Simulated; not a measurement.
# Calculated records

```xyz
2
Lattice="0.000 2.903 2.903 2.903 0.000 2.903 2.903 2.903 0.000" Properties=species:S:1:pos:R:3 pbc="T T T" subject="Phonon-limited resistivity of YbAs (Fm-3m)" method="DFT PBE, scalar-relativistic, plane waves, PAW" program="unnamed code" settings_of_one_run="cutoff 420 eV, 12×12×12 k-mesh, Methfessel-Paxton occupations, smearing width 0.2 eV, 16×16×16 scattering mesh, 4×4×4 q-mesh" cost="9 runs, 25 min in all on 4 threads of Arm Neoverse V2, shared host (the runs of this entry)" notes="By the run’s own test, which takes the component that moves most, the resistivity at 300 K moves by 9 % between its two finest scattering meshes, so it is not converged. In the run quoted no mode is imaginary at the wavevectors of the 4×4×4 mesh; wavevectors off that mesh are interpolated. Only scattering by harmonic phonons counts; impurities, grain boundaries and thermal expansion are left out. The 4f states of Yb are treated as bands, without U; where they hold local moments or sit near the Fermi level, these numbers describe another metal than the real one." run="PBE, q 4×4×4, k 12×12×12, scattering 16×16×16" coupling_constant_lambda="0.164" log_mean_phonon_energy_omega_log="12.4 meV" states_at_the_fermi_level="1.71 states/eV/spin/cell" resistivity_at_300_k="12.5 μΩ cm" drude_plasma_energy="3.99 eV" resistivity_times_mean_free_path="9.46 × 10⁻¹⁶ Ω m²" hall_coefficient_at_300_k="26 × 10⁻¹¹ m³/C" change_between_its_two_finest_scattering_meshes="λ 20 %, resistivity at 300 K 9 %" time_of_that_run="18 min"
Yb    0.000    0.000    0.000
As    2.903    2.903    2.903
```

[Logs are printed without paths, hosts, clocks, repeated set-up lines and the standing remarks that a program may print on its own settings, such as how far it seeks lower states.]

[Hosts, paths, dates, database ids (printed as entryN), source tags and the programs' standing remarks are cut or masked in the printed files.]
